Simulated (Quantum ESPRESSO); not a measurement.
# Bands by layer and vacuum level of monolayer AlClO

How far below the vacuum do the levels of monolayer AlClO lie, and where along the normal do they sit?

Calculated with Quantum ESPRESSO 7.5; DFT, PBEsol, plane waves, ultrasoft GBRV pseudopotentials, scalar-relativistic.

## (1) Set-up

It takes space group Pmmn (No. 59, orthorhombic). The conventional cell has a = 3.610 Å, b = 3.620 Å, c = 7.670 Å, α = 90.00°, β = 90.00°, γ = 90.00°. Nearest to Cl lie 2 Al at 2.52 Å. Nearest to Al lie 4 O at 1.81 to 2.06 Å and 2 Cl at 2.52 Å. O has 4 Al at 1.81 to 2.06 Å nearest. Farther neighbours and most contacts between anions are not listed.

Structure file:

```cif
data_structure
_symmetry_space_group_name_H-M 'P 1'
_symmetry_Int_Tables_number 1
_cell_length_a 3.6100
_cell_length_b 3.6200
_cell_length_c 7.6700
_cell_angle_alpha 90.000
_cell_angle_beta 90.000
_cell_angle_gamma 90.000
_cell_volume 100.23
loop_
_atom_site_label
_atom_site_type_symbol
_atom_site_fract_x
_atom_site_fract_y
_atom_site_fract_z
_atom_site_occupancy
Cl1 Cl 0.00000 0.00000 0.70000 1
Cl2 Cl 0.50000 0.50000 0.30000 1
Al3 Al 0.50000 0.00000 0.93000 1
Al4 Al 0.00000 0.50000 0.07000 1
O5 O 0.00000 0.00000 0.06000 1
O6 O 0.50000 0.50000 0.94000 1
```

## (2) The crystal that the slab is cut from

The crystal itself, as given and without relaxation, is the reference for what the surface changes.

File scf.in:

```
&control
  calculation = 'scf'
  prefix = 'pes'
  outdir = './tmp'
  pseudo_dir = './pp'
  tprnfor = .true.
  tstress = .true.
/
&system
  ibrav = 0
  nat = 6
  ntyp = 3
  ecutwfc = 40.0
  ecutrho = 200.0
  occupations = 'smearing'
  nbnd = 20
  smearing = 'fd'
  degauss = 0.00147
/
&electrons
  conv_thr = 3.6e-08
  mixing_beta = 0.5
  electron_maxstep = 120
/
ATOMIC_SPECIES
Cl 35.4500 cl_pbesol_v1.4.uspp.F.UPF
Al 26.9815 al_pbesol_v1.uspp.F.UPF
O 15.9990 o_pbesol_v1.2.uspp.F.UPF
CELL_PARAMETERS angstrom
 3.610000000 0.000000000 0.000000000
 0.000000000 3.620000000 0.000000000
 0.000000000 0.000000000 7.670000000
ATOMIC_POSITIONS crystal
Cl 0.000000000 0.000000000 0.700000000
Cl 0.500000000 0.500000000 0.300000000
Al 0.500000000 0.000000000 0.930000000
Al 0.000000000 0.500000000 0.070000000
O 0.000000000 0.000000000 0.060000000
O 0.500000000 0.500000000 0.940000000
K_POINTS automatic
6 6 4 0 0 0
```

Started as:

```
$ OMP_NUM_THREADS=1 mpirun -n 4 pw.x -nk 4 -in scf.in > scf.out
```

Log:

```text
Program PWSCF v.7.5 starts

     This program is part of the open-source Quantum ESPRESSO suite
     for quantum simulation of materials; please cite
         "P. Giannozzi et al., J. Phys.:Condens. Matter 21 395502 (2009);
         "P. Giannozzi et al., J. Phys.:Condens. Matter 29 465901 (2017);
         "P. Giannozzi et al., J. Chem. Phys. 152 154105 (2020);
          URL
     in publications or presentations arising from this work. More details at

     Parallel version (MPI & OpenMP), running on       4 processor cores
     Number of MPI processes:                 4
     Threads/MPI process:                     1

     MPI processes distributed on     1 nodes
     150455 MiB available memory on the printing compute node when the environment starts

     Current dimensions of program PWSCF are:
     Max number of different atomic species (ntypx) = 10
     Max number of k-points (npk) =  40000
     Max angular momentum in pseudopotentials (lmaxx) =  4
     Message from routine setup:
     using ibrav=0 with symmetry is DISCOURAGED, use correct ibrav instead

     K-points division:     npool     =       4
     Subspace diagonalization in iterative solution of the eigenvalue problem:
     a serial algorithm will be used

     G-vector sticks info
     --------------------
     sticks:   dense  smooth     PW     G-vecs:    dense   smooth      PW
     Sum         749     593    181                32361    23211    3949

     Using Slab Decomposition

     bravais-lattice index     =            0
     lattice parameter (alat)  =       6.8219  a.u.
     unit-cell volume          =     676.4064 (a.u.)^3
     number of atoms/cell      =            6
     number of atomic types    =            3
     number of electrons       =        32.00
     number of Kohn-Sham states=           20
     kinetic-energy cutoff     =      40.0000  Ry
     charge density cutoff     =     200.0000  Ry
     scf convergence threshold =      3.6E-08
     mixing beta               =       0.5000
     number of iterations used =            8  plain     mixing
     Exchange-correlation= SLA  PW   PSX  PSC
                           (   1   4  10   8   0   0   0)

     celldm(1)=   6.821911  celldm(2)=   0.000000  celldm(3)=   0.000000
     celldm(4)=   0.000000  celldm(5)=   0.000000  celldm(6)=   0.000000

     crystal axes: (cart. coord. in units of alat)
               a(1) = (   1.000000   0.000000   0.000000 )
               a(2) = (   0.000000   1.002770   0.000000 )
               a(3) = (   0.000000   0.000000   2.124654 )

     reciprocal axes: (cart. coord. in units 2 pi/alat)
               b(1) = (  1.000000  0.000000  0.000000 )
               b(2) = (  0.000000  0.997238  0.000000 )
               b(3) = (  0.000000  0.000000  0.470665 )

     PseudoPot. # 1 for Cl read from file:
     ./pp/cl_pbesol_v1.4.uspp.F.UPF
     Pseudo is Ultrasoft + core correction, Zval =  7.0
     Generated by new atomic code, or converted to UPF format
     Using radial grid of  909 points,  6 beta functions with:
                l(1) =   0
                l(2) =   0
                l(3) =   1
                l(4) =   1
                l(5) =   2
                l(6) =   2
     Q(r) pseudized with  8 coefficients,  rinner =    1.300   1.300   1.300
                                                       1.300   1.300

     PseudoPot. # 2 for Al read from file:
     ./pp/al_pbesol_v1.uspp.F.UPF
     Pseudo is Ultrasoft + core correction, Zval =  3.0
     Generated by new atomic code, or converted to UPF format
     Using radial grid of  893 points,  3 beta functions with:
                l(1) =   0
                l(2) =   1
                l(3) =   2
     Q(r) pseudized with  8 coefficients,  rinner =    0.900   0.900   0.900
                                                       0.900   0.900

     PseudoPot. # 3 for O  read from file:
     ./pp/o_pbesol_v1.2.uspp.F.UPF
     Pseudo is Ultrasoft + core correction, Zval =  6.0
     Generated by new atomic code, or converted to UPF format
     Using radial grid of  737 points,  5 beta functions with:
                l(1) =   0
                l(2) =   0
                l(3) =   1
                l(4) =   1
                l(5) =   2
     Q(r) pseudized with  8 coefficients,  rinner =    0.900   0.900   0.900
                                                       0.900   0.900

     atomic species   valence    mass     pseudopotential
     Cl                7.00    35.45000     Cl( 1.00)
     Al                3.00    26.98150     Al( 1.00)
     O                 6.00    15.99900     O ( 1.00)

      8 Sym. Ops., with inversion, found ( 4 have fractional translation)

   Cartesian axes

     site n.     atom                  positions (alat units)
         1        Cl     tau(   1) = (   0.0000000   0.0000000   1.4872576  )
         2        Cl     tau(   2) = (   0.5000000   0.5013850   0.6373961  )
         3        Al     tau(   3) = (   0.5000000   0.0000000   1.9759280  )
         4        Al     tau(   4) = (   0.0000000   0.5013850   0.1487258  )
         5        O      tau(   5) = (   0.0000000   0.0000000   0.1274792  )
         6        O      tau(   6) = (   0.5000000   0.5013850   1.9971745  )

     number of k points=    48  Fermi-Dirac smearing, width (Ry)=  0.0015
                       cart. coord. in units 2pi/alat
        k(    1) = (   0.0000000   0.0000000   0.0000000), wk =   0.0138889
        k(    2) = (   0.0000000   0.0000000   0.1176662), wk =   0.0277778
        k(    3) = (   0.0000000   0.0000000  -0.2353325), wk =   0.0138889
        k(    4) = (   0.0000000   0.1662063   0.0000000), wk =   0.0277778
        k(    5) = (   0.0000000   0.1662063   0.1176662), wk =   0.0555556
        k(    6) = (   0.0000000   0.1662063  -0.2353325), wk =   0.0277778
        k(    7) = (   0.0000000   0.3324125   0.0000000), wk =   0.0277778
        k(    8) = (   0.0000000   0.3324125   0.1176662), wk =   0.0555556
        k(    9) = (   0.0000000   0.3324125  -0.2353325), wk =   0.0277778
        k(   10) = (   0.0000000  -0.4986188   0.0000000), wk =   0.0138889
        k(   11) = (   0.0000000  -0.4986188   0.1176662), wk =   0.0277778
        k(   12) = (   0.0000000  -0.4986188  -0.2353325), wk =   0.0138889
        k(   13) = (   0.1666667   0.0000000   0.0000000), wk =   0.0277778
        k(   14) = (   0.1666667   0.0000000   0.1176662), wk =   0.0555556
        k(   15) = (   0.1666667   0.0000000  -0.2353325), wk =   0.0277778
        k(   16) = (   0.1666667   0.1662063   0.0000000), wk =   0.0555556
[...]
-16.9793 -15.2625 -10.1835 -10.0778  -4.3314  -3.1669  -2.2154  -1.7307
    -0.5131  -0.3110   1.1556   2.1524   2.2917   2.4702   2.5018   2.8397
     7.1105   7.4872   9.4510   9.9492

          k = 0.0000 0.1662 0.1177 (  2880 PWs)   bands (ev):

   -16.9792 -15.2625 -10.2413 -10.0167  -4.3362  -3.1666  -2.2024  -1.7690
    -0.4985  -0.3113   1.2891   2.0961   2.2589   2.3519   2.4995   2.8897
     7.2081   7.4865   9.4743   9.8553

          k = 0.0000 0.1662-0.2353 (  2874 PWs)   bands (ev):

   -16.9791 -15.2625 -10.2771  -9.9774  -4.3411  -3.1663  -2.1870  -1.8084
    -0.4860  -0.3117   1.5097   1.9793   2.0590   2.3930   2.4936   2.9274
     7.3231   7.4641   9.6051   9.6567

          k = 0.0000 0.3324 0.0000 (  2884 PWs)   bands (ev):

   -16.5923 -15.5817 -10.1031 -10.0237  -4.3728  -3.2534  -2.6457  -1.3818
    -0.9933  -0.5883   1.5805   1.9116   1.9591   2.1816   2.3053   2.5273
     8.0340   8.4907   8.9661   9.3055

          k = 0.0000 0.3324 0.1177 (  2887 PWs)   bands (ev):

   -16.5923 -15.5817 -10.1369  -9.9892  -4.3792  -3.2420  -2.6455  -1.3719
    -0.9933  -0.5676   1.4483   1.7141   2.1494   2.1621   2.3383   2.6158
     7.9534   8.4515   9.1314   9.3653

          k = 0.0000 0.3324-0.2353 (  2902 PWs)   bands (ev):

[...]
7.8822   8.4224   9.3286   9.3809

          k = 0.0000-0.4986 0.0000 (  2910 PWs)   bands (ev):

[...]
8.3597   8.3597   9.3277   9.3277

          k = 0.0000-0.4986 0.1177 (  2898 PWs)   bands (ev):

[...]
8.3771   8.3771   9.3334   9.3334

          k = 0.0000-0.4986-0.2353 (  2892 PWs)   bands (ev):

[...]
8.3948   8.3948   9.3392   9.3392

          k = 0.1667 0.0000 0.0000 (  2874 PWs)   bands (ev):

[...]
7.3074   7.7010  10.6521  10.7368

          k = 0.1667 0.0000 0.1177 (  2878 PWs)   bands (ev):

[...]
7.3883   7.7089  10.3806  10.6991

          k = 0.1667 0.0000-0.2353 (  2872 PWs)   bands (ev):

[...]
7.4667   7.7168  10.2423  10.6582

          k = 0.1667 0.1662 0.0000 (  2879 PWs)   bands (ev):

[...]
7.6835   8.1841  10.2579  10.3398

          k = 0.1667 0.1662 0.1177 (  2885 PWs)   bands (ev):

[...]
k = 0.1667 0.1662-0.2353 (  2862 PWs)   bands (ev):

[...]
k = 0.1667 0.3324 0.0000 (  2891 PWs)   bands (ev):

[...]
k = 0.1667 0.3324 0.1177 (  2889 PWs)   bands (ev):

[...]
k = 0.1667 0.3324-0.2353 (  2892 PWs)   bands (ev):

[...]
k = 0.1667-0.4986 0.0000 (  2904 PWs)   bands (ev):

[...]
k = 0.1667-0.4986 0.1177 (  2898 PWs)   bands (ev):

[...]
k = 0.1667-0.4986-0.2353 (  2896 PWs)   bands (ev):

[...]
k = 0.3333 0.0000 0.0000 (  2892 PWs)   bands (ev):

[...]
k = 0.3333 0.0000 0.1177 (  2882 PWs)   bands (ev):

[...]
k = 0.3333 0.0000-0.2353 (  2896 PWs)   bands (ev):

[...]
k = 0.3333 0.1662 0.0000 (  2893 PWs)   bands (ev):

[...]
k = 0.3333 0.1662 0.1177 (  2893 PWs)   bands (ev):

[...]
k = 0.3333 0.1662-0.2353 (  2890 PWs)   bands (ev):

[...]
k = 0.3333 0.3324 0.0000 (  2902 PWs)   bands (ev):

[...]
k = 0.3333 0.3324 0.1177 (  2896 PWs)   bands (ev):

[...]
k = 0.3333 0.3324-0.2353 (  2890 PWs)   bands (ev):

[...]
k = 0.3333-0.4986 0.0000 (  2910 PWs)   bands (ev):

[...]
k = 0.3333-0.4986 0.1177 (  2896 PWs)   bands (ev):

[...]
k = 0.3333-0.4986-0.2353 (  2900 PWs)   bands (ev):

[...]
k =-0.5000 0.0000 0.0000 (  2902 PWs)   bands (ev):

[...]
k =-0.5000 0.0000 0.1177 (  2890 PWs)   bands (ev):

[...]
k =-0.5000 0.0000-0.2353 (  2900 PWs)   bands (ev):

[...]
k =-0.5000 0.1662 0.0000 (  2908 PWs)   bands (ev):

[...]
k =-0.5000 0.1662 0.1177 (  2890 PWs)   bands (ev):

[...]
8.8496   8.8496  11.2136  11.2136

          k =-0.5000 0.1662-0.2353 (  2896 PWs)   bands (ev):

[...]
8.7924   8.7924  11.3386  11.3386

          k =-0.5000 0.3324 0.0000 (  2902 PWs)   bands (ev):

[...]
9.5205   9.5205  10.6843  10.6843

          k =-0.5000 0.3324 0.1177 (  2896 PWs)   bands (ev):

[...]
9.4006   9.4006  10.8304  10.8305

          k =-0.5000 0.3324-0.2353 (  2900 PWs)   bands (ev):

   -15.9603 -15.9603  -9.7687  -9.7687  -5.0836  -5.0836  -1.7809  -1.7809
    -0.5058  -0.5058   0.4980   0.4980   2.1996   2.1996   2.2873   2.2873
     9.2935   9.2935  10.9557  10.9558

          k =-0.5000-0.4986 0.0000 (  2900 PWs)   bands (ev):

   -15.9058 -15.9058  -9.7146  -9.7146  -5.4503  -5.4503  -1.1771  -1.1771
    -1.0085  -1.0085   0.6782   0.6782   1.9191   1.9191   2.2779   2.2779
     9.9429   9.9429  10.3199  10.3199

          k =-0.5000-0.4986 0.1177 (  2876 PWs)   bands (ev):

   -15.9057 -15.9057  -9.7149  -9.7149  -5.4497  -5.4497  -1.1663  -1.1663
    -1.0180  -1.0180   0.6815   0.6815   1.9375   1.9375   2.2487   2.2487
     9.7889   9.7889  10.5350  10.5350

          k =-0.5000-0.4986-0.2353 (  2936 PWs)   bands (ev):

   -15.9057 -15.9057  -9.7153  -9.7153  -5.4492  -5.4492  -1.1554  -1.1554
    -1.0274  -1.0274   0.6846   0.6846   1.9559   1.9559   2.2195   2.2195
     9.6565   9.6565  10.8309  10.8309

     the Fermi energy is     4.6028 ev

!    total energy              =    -144.81960307 Ry
     estimated scf accuracy    <       0.00000001 Ry
     smearing contrib. (-TS)   =       0.00000000 Ry
     internal energy E=F+TS    =    -144.81960307 Ry

     The total energy is F=E-TS. E is the sum of the following terms:
     one-electron contribution =     -74.09710417 Ry
     hartree contribution      =      52.50810146 Ry
     xc contribution           =     -41.93229124 Ry
     ewald contribution        =     -81.29830911 Ry

     convergence has been achieved in   9 iterations

     negative rho (up, down):  3.077E-02 0.000E+00

     Forces acting on atoms (cartesian axes, Ry/au):

     atom    1 type  1   force =     0.00000000    0.00000000    0.02384185
     atom    2 type  1   force =     0.00000000    0.00000000   -0.02384185
     atom    3 type  2   force =     0.00000000    0.00000000   -0.10696845
     atom    4 type  2   force =     0.00000000    0.00000000    0.10696845
     atom    5 type  3   force =     0.00000000    0.00000000   -0.02403739
     atom    6 type  3   force =     0.00000000    0.00000000    0.02403739

     Total force =     0.158672     Total SCF correction =     0.000395

     Computing stress (Cartesian axis) and pressure

     negative rho (up, down):  3.077E-02 0.000E+00
          total   stress  (Ry/bohr**3)                   (kbar)     P=      -44.80
  -0.00109571   0.00000000   0.00000000         -161.19        0.00        0.00
   0.00000000   0.00022979   0.00000000            0.00       33.80        0.00
   0.00000000   0.00000000  -0.00004763            0.00        0.00       -7.01

     XML data file, charge density, pseudopotentials, collected wavefunctions

     Called by init_run:

     Called by electrons:

     Called by c_bands:

     Called by *egterg:

     Called by h_psi:
                                        0.00s GPU  (     392 calls)

     General routines

     Parallel routines

=------------------------------------------------------------------------------=
   JOB DONE.
=------------------------------------------------------------------------------=
```

Wall time 12 s (4 MPI ranks of Intel Xeon Platinum 8488C (Sapphire Rapids), shared host).

A gap read on the k-mesh alone can miss the band edges.

Numbers from this step:

| Property | Result |
| --- | --- |
| free energy | -1970.3711 eV |
| Fermi energy | 4.603 eV |
| pressure | -4.480 GPa |
| gap on the k-mesh | 3.408 eV |

At this level the gap is 3.41 eV on the k-mesh of the self-consistent run, which can miss the band edges.

[end of part 1 of 6]

[Logs are printed without paths, hosts, clocks, repeated set-up lines and the standing remarks that a program may print on its own settings, such as how far it seeks lower states.]

[Hosts, paths, dates, database ids (printed as entryN), source tags and the programs' standing remarks are cut or masked in the printed files.]

[Maps of the electrostatic potential energy from the unnamed code leave out the sawtooth potential of an applied field or a dipole correction, so their vacuum need not be flat; work functions include it.]
